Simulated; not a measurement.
# H_i (6-fold void) in MgH2 (Pbcn), charge −1, part 2 of 2

Aim: the structure, spin and electronic states of H_i (6-fold void) in MgH2 (Pbcn) with charge −1. The model is a cell of 72 host atoms with 1 H put in.

Plane-wave PAW DFT, PBEsol; relaxation and single points of a defect supercell at fixed charge in a uniform background.

So far: Set-up; Geometry, PBEsol.

### 3. Single point

Level of this step: plane-wave PAW DFT, PBEsol; single point of a charged defect supercell on the structure relaxed with PBEsol.

The relaxed structure is kept and the sampling changed to a 2×2×2 shifted mesh. This run also reports how far each state near the gap is spread.

The sampling is now a 2×2×2 shifted mesh.

Contents of qm1.point/input.yaml:

```yaml
crystal:
  checkpoint: "../qm1.relax.run"
  host: checkpoint
total_charge: -1
basis:
  ecutwfc: 420
  xc_grid: 2
hamiltonian:
  xc: pbesol
kpoints:
  mp_grid: { grid: [2, 2, 2], shift: [0.5, 0.5, 0.5] }
scf:
  occupations: { method: fermi_dirac, width: 0.01 }
  max_iter: 60
output:
  forces: true
  eigenvalues: true
  charged_corrections:
    epsilon: [4.23, 4.33, 4.34]
    static_epsilon: [11.82, 11.4, 11.83]
    defect_position: [0.29144, 0.582881, 0.375]
  eigenstates: { localisation: true }
  populations: true
  band_densities: [{ bands: [v1, v1] }, { bands: [c1, c1] }]
  write_density: true
  write_potential: true
  volumetric_format: npy
checkpoint:
  read: "../qm1.relax.run"
  write: "../qm1.point.run"
  compress: false
  write_wavefunctions: false
  write_every: 100000
```

The run is started by

```bash
dft run input.yaml --threads 2 --pin off --max-ram 3768MiB --backend cpu --events-out ev --progress --plain --runs-dir out
```

Numbers of over 12 decimals in the logs are rounded to 6 here.

The program printed:

```text
[...]
crystal.checkpoint: the structure is that of <dir>, a `relax` run, at its step 9: its result, under pbesol at a charge of -1 e; 73 atoms read, 0 with a starting moment; crystal.structure_sha256 for this input is
[...]
Crystal: 73 atoms, lattice volume = 709.006 Å³
Basis set: ecut = 420 eV, 13899 PW (Γ), exchange–correlation on 144×96×144 points (8 copies of the dense FFT grid, shifted against one another)
Bands: 218, of which v1, the nominal top of the filled ones, is band 145 counted from 1 (144 counted from 0)
Symmetry: 1 space group operations
[...]
k-points: 4 of 8 (time reversal used)
[...]
iter 1 solved again at ethr=1.29e-5 eV; its pass at ethr=3.10e-3 eV (dr2=3.73e-2 eV) is discarded
[...]
SCF iter   6: F=-46663.316596 eV  HF=-46663.316596 eV  |F-HF|=2.90e-9  |Δ(HF+E_count)|=   5.97e-8  Δρ=1.36e-6  dr2=1.36e-8  ethr=3.45e-11  ⟨swp⟩=14.5  Hψ=5984  notcnv=0
SCF 1 converged in 6 iterations: F = -46663.316596 eV  dr2 = 1.36e-8
[...]
SCF converged after 6 iterations
Free energy (F): -46663.316596 eV
[...]
Internal energy: -46663.316596 eV  (E = F + TS)
E sigma→0 (E₀):  -46663.316596 eV
Fermi energy:    4.639403 eV
[...]
--- Forces (eV/Å), atoms counted from 1 ---
  atom   1  Mg     0.04964343     0.03103021     0.04017935
  atom   2  Mg    -0.00574344    -0.00485753     0.03349980
  [... 8 atoms left out ...]
  atom  11  Mg    -0.01717349    -0.06413516     0.00773143
  [... 1 atom left out ...]
  atom  13  H      0.04337134     0.02330343    -0.04652398
  [... 2 atoms left out ...]
  atom  16  H     -0.02369169     0.01899361    -0.00014200
  [... 2 atoms left out ...]
  atom  19  H      0.13014663    -0.07678881     0.00265787
  [... 5 atoms left out ...]
  atom  25  H      0.11585693     0.00296217    -0.01072110
  [... 9 atoms left out ...]
  atom  35  H     -0.06084366     0.01543957    -0.01410525
  [... 4 atoms left out ...]
  atom  40  Mg     0.02201520     0.01688744    -0.04140518
  [... 32 atoms left out ...]
  atom  73  H     -0.05535602     0.01505311    -0.00689201
  max |Σ_I F_I| component: 1.43e-5 eV/Å
[...]
F Makov-Payne    = n/a  (the rows are of the electrons' constant alone; dft place-levels tells what screens the charge)
[...]
--- Band table (eV) ---
[...]
[... further k-points left out ...]
--- Löwdin populations: 73 sites ---
  site symbol       q [e]
     0     Mg      8.5798
     1     Mg      8.5658
  [... 8 atoms left out ...]
    10     Mg      8.5653
  [... 1 atom left out ...]
    12      H      1.6666
  [... 2 atoms left out ...]
    15      H      1.6574
  [... 2 atoms left out ...]
    18      H      1.6643
  [... 5 atoms left out ...]
    24      H      1.6644
  [... 9 atoms left out ...]
    34      H      1.6675
  [... 4 atoms left out ...]
    39     Mg      8.5733
  [... 32 atoms left out ...]
    72      H      1.6849
  spilling = 0.007897 (of n_electrons = 290.000000)
--- Band densities, each state counted as filled ---
  window                                       electrons  max residual (eV)  cut levels
  bands: [v1, v1]                               2.000000             2.4e-9           0
  bands: [c1, c1]                               2.000000             1.6e-4           0
```

Wall time 73 s (2 threads of Arm Neoverse V2, shared host); peak memory 1.8 GiB; 2.4 min of CPU time.

In the SCF lines HF is the Harris–Foulkes energy and dr2 the Hartree energy of the density residual, in eV; the loop may stop once dr2 is under the threshold and the program's other checks hold. Hψ counts applications of the Hamiltonian.

Under PBEsol at a 2×2×2 shifted mesh the largest force component on this structure is 0.13 eV/Å, so it isn't at rest in these settings.

From eigenstates.tsv, first k-point; energies on the run's zero. The participation number counts the atoms that a state is spread over, of 73; bands count from 0.

| spin | band | energy (eV) | occupation | participation | largest share on | share |
| --- | --- | --- | --- | --- | --- | --- |
| both | 139 | 1.929 | 2.00 | 35.0 | H50 | 0.07 |
| both | 140 | 2.000 | 2.00 | 37.4 | H62 | 0.06 |
| both | 141 | 2.056 | 2.00 | 34.5 | H30 | 0.06 |
| both | 142 | 2.167 | 2.00 | 36.8 | H52 | 0.06 |
| both | 143 | 2.308 | 2.00 | 24.9 | H20 | 0.11 |
| both | 144 | 3.124 | 2.00 | 7.9 | H73 | 0.30 |
| both | 145 | 6.027 | 0.00 | 70.5 | Mg10 | 0.02 |
| both | 146 | 6.247 | 0.00 | 65.0 | H36 | 0.02 |
| both | 147 | 6.441 | 0.00 | 65.7 | Mg38 | 0.03 |
| both | 148 | 6.489 | 0.00 | 62.5 | H56 | 0.03 |
| both | 149 | 6.753 | 0.00 | 64.2 | Mg43 | 0.03 |

Under PBEsol at the first k-point of a 2×2×2 shifted mesh, the highest filled state is spread over 8 of 73 atoms, and the lowest empty one, 2.90 eV above it, is spread over 70 of 73 atoms.

Valence electrons by atom (Löwdin), nearest atoms first, with the excess over far atoms of the same element, which can also hold differences between inequivalent host sites (the log counts sites from 0):

| atom | distance from the centre (Å) | electrons | excess |
| --- | --- | --- | --- |
| H73 | 0.69 | 1.685 | 0.013 |
| H35 | 2.02 | 1.667 | -0.004 |
| H13 | 2.03 | 1.667 | -0.005 |
| H16 | 2.08 | 1.657 | -0.014 |
| Mg1 | 2.12 | 8.580 | 0.001 |
| Mg2 | 2.15 | 8.566 | -0.013 |
| Mg11 | 2.27 | 8.565 | -0.013 |
| H19 | 2.45 | 1.664 | -0.007 |

Smooth density of the highest filled band in the ac plane at fractional y = 0.583, through the centre, with atoms of Mg and H within 0.45 Å of it.

Ten steps, logarithmic in the rise over the least value, from '_' (0.00 Å⁻³) to '@' (0.43 Å⁻³), each cell a mean:
```
__________________________________________________________
__________________________________________________________
__________________________________________________________
__________________________________________________________
__________________________....____________________________
__________________________________________________________
__________________________________________________________
________________________....______________________________
______________________..::::..____________________________
____________..::::..____::::::__________________......____
__......____--==++==::__..::::..______________....::..____
..::--::__..==**####++::____..______......______....______
::----::__::++%%@@@@##==..__________......________________
::----::__::++%%@@@@##==::__________......________________
..::::..__::==**####**--..____________..__________________
__......__..::======--..__..::..__________________________
______________..::....__::----::..________________________
______________________..::====--..________________________
______________________..::----::..________________________
__________....__________........__________________________
__________________________________________________________
__________________________________________________________
______________________....________________________________
______________________....________________________________
```
Columns run along a (10.5 Å), rows up along c (9.8 Å). Atoms in or near the plane, at fractional coordinates: Mg at (0.56, 0.13), Mg at (0.78, 0.37), H at (0.47, 0.29), Mg at (0.56, 0.63), Mg at (0.78, 0.87), H at (0.86, 0.55), H at (0.46, 0.79), H at (0.30, 0.44).

Smooth density of the lowest empty band in the ac plane at fractional y = 0.583, through the centre, with atoms of Mg and H within 0.45 Å of it.

Ten steps, logarithmic in the rise over the least value, from '0' (0.18 × 1e-3 Å⁻³) to '9' (8.42 × 1e-3 Å⁻³), each cell a mean:
```
65555432346788776554556789987
88766544567888775434445689988
88898877667777766667767778888
88999998765555566778876556667
67899998642014566778876554344
56788987643467776667765667776
64456776666778876655324678887
75324567777788765556555688988
76667888888777667778877778888
67789999987643235789987666666
56789999986423455799987665545
55788998864456666788888788765
65567777754678876556777899887
76555566645788887545666799988
77777776655678887777767788887
67788887654456778888887667766
56788887764335677888987655444
65667777766666667778876666676
76532467778888766655555678888
87655567888888753344445688998
87778888888888767667766778888
67789999887666555688877766666
45789998765445566788877665312
33577876544666777777777778764
```
Columns run along a (10.5 Å), rows up along c (9.8 Å). Atoms in or near the plane, at fractional coordinates: Mg at (0.56, 0.13), Mg at (0.78, 0.37), H at (0.47, 0.29), Mg at (0.56, 0.63), Mg at (0.78, 0.87), H at (0.86, 0.55), H at (0.46, 0.79), H at (0.30, 0.44).

Valence density in the ac plane at fractional y = 0.583, through the centre, with atoms of Mg and H within 0.45 Å of it. It is the smooth field of the valence electrons, not physical close to the nuclei.

Values in e/Å³, 13 rows by 16 columns, each cell a mean:
```
 0  0  0  0  0  0  0  0  0  0  0  0  1  0  0  0
 0  0  0  0  0  0  0  0  0  0  0  1 12  3  0  0
 0  0  0  0  0  0  0  0  0  0  0  0  1  0  0  0
 0  0  0  0  0  0  0  0  0  0  0  0  0  0  0  0
 0  0  0  0  0  0  0  0  6 11  0  0  0  0  0  0
 0  0  0  0  0  0  0  0  1  3  0  0  0  0  0  0
 0  0  0  0  0  0  0  0  0  0  0  0  0  0  0  0
 0  0  0  0  1  0  0  0  0  0  0  1  7  2  0  0
 0  0  0  0  0  0  0  0  0  0  0  0  7  1  0  0
 0  0  0  0  0  0  0  0  0  0  0  0  0  0  0  0
 0  0  0  0  0  0  0  0  2  3  0  0  0  0  0  0
 0  0  0  0  0  0  0  0  7  8  0  0  0  0  0  0
 0  0  0  0  0  0  0  0  0  0  0  0  0  0  0  0
```
Columns run along a (10.5 Å), rows up along c (9.8 Å). Atoms in or near the plane, at fractional coordinates: Mg at (0.56, 0.13), Mg at (0.78, 0.37), H at (0.47, 0.29), Mg at (0.56, 0.63), Mg at (0.78, 0.87), H at (0.86, 0.55), H at (0.46, 0.79), H at (0.30, 0.44).

From the caveats of place-levels on the PBEsol run of this state at a 2×2×2 shifted mesh, each cut to its opening words:

- charge −1: how wide its charge is, is not read beside other atoms or cores, and a band state would take no correction
- charge −1: its sublattices stand up to 0.0496 Å off the host's, which by the two runs' forces adds about +0.02 eV to its energy against the host's, and moves the band [...]
- charge −1: its displacements don't fall off away from the defect: farther atoms stand 0.081 Å off the host's places

### 4. Outcome

```json
{
  "charge": "−1",
  "total moment": "none, the run has no spin polarisation",
  "energy gained in the first finished relaxation of this state as set up": "2.46 eV, from the start as set up",
  "largest displacement from the places given at the start": "0.76 Å",
  "neighbours of H73": "Mg 1.98, Mg 2.18, Mg 2.19, Mg 2.30, H 2.30, H 2.31, H 2.33 Å",
  "correction by place-levels, image charge and alignment (PBEsol)": "0.09 eV",
  "highest filled state at the first k-point": "spread over 8 of 73 atoms",
  "lowest empty state at the first k-point": "2.90 eV above it, spread over 70 of 73 atoms"
}
```

In words: At charge −1 the cell relaxes by 2.46 eV from its start (a figure that depends in part on that start) in its first finished relaxation; after the last one (PBEsol) atoms stand up to 0.76 Å from the places given at the start; at the first k-point the highest filled state is spread over 8 of 73 atoms and the lowest empty one lies 2.90 eV above it. place-levels (PBEsol) holds charge −1 at 0 μB, and puts (0/−1) at 1.48 eV (no change of the lowest state) above the valence top, with a gap of 3.39 eV. The energy fell by 2.462 eV from the randomly displaced start; against the sites as typed, H59 ends farthest off, by 0.76 Å, once the mean shift is taken out. H73 ends 0.69 Å from where it was put, so the defect's name tells the start alone. Keep in mind: the images are only 7.0 Å apart; PBEsol makes the gap too small and tends to spread out bound carriers; force components of up to 0.13 eV/Å remain in a run at the final settings.

[Logs are printed without paths, hosts, clocks, repeated set-up lines and the standing remarks that a program may print on its own settings, such as how far it seeks lower states.]

[Hosts, paths, dates, database ids (printed as entryN), source tags and the programs' standing remarks are cut or masked in the printed files.]

[A defect's name tells the site on which it was built; relaxed atoms can leave that site.]

[For some hosts the program warned that the k-mesh of the response run may be too coarse for force constants and the static dielectric constant; such warnings are not shown here.]
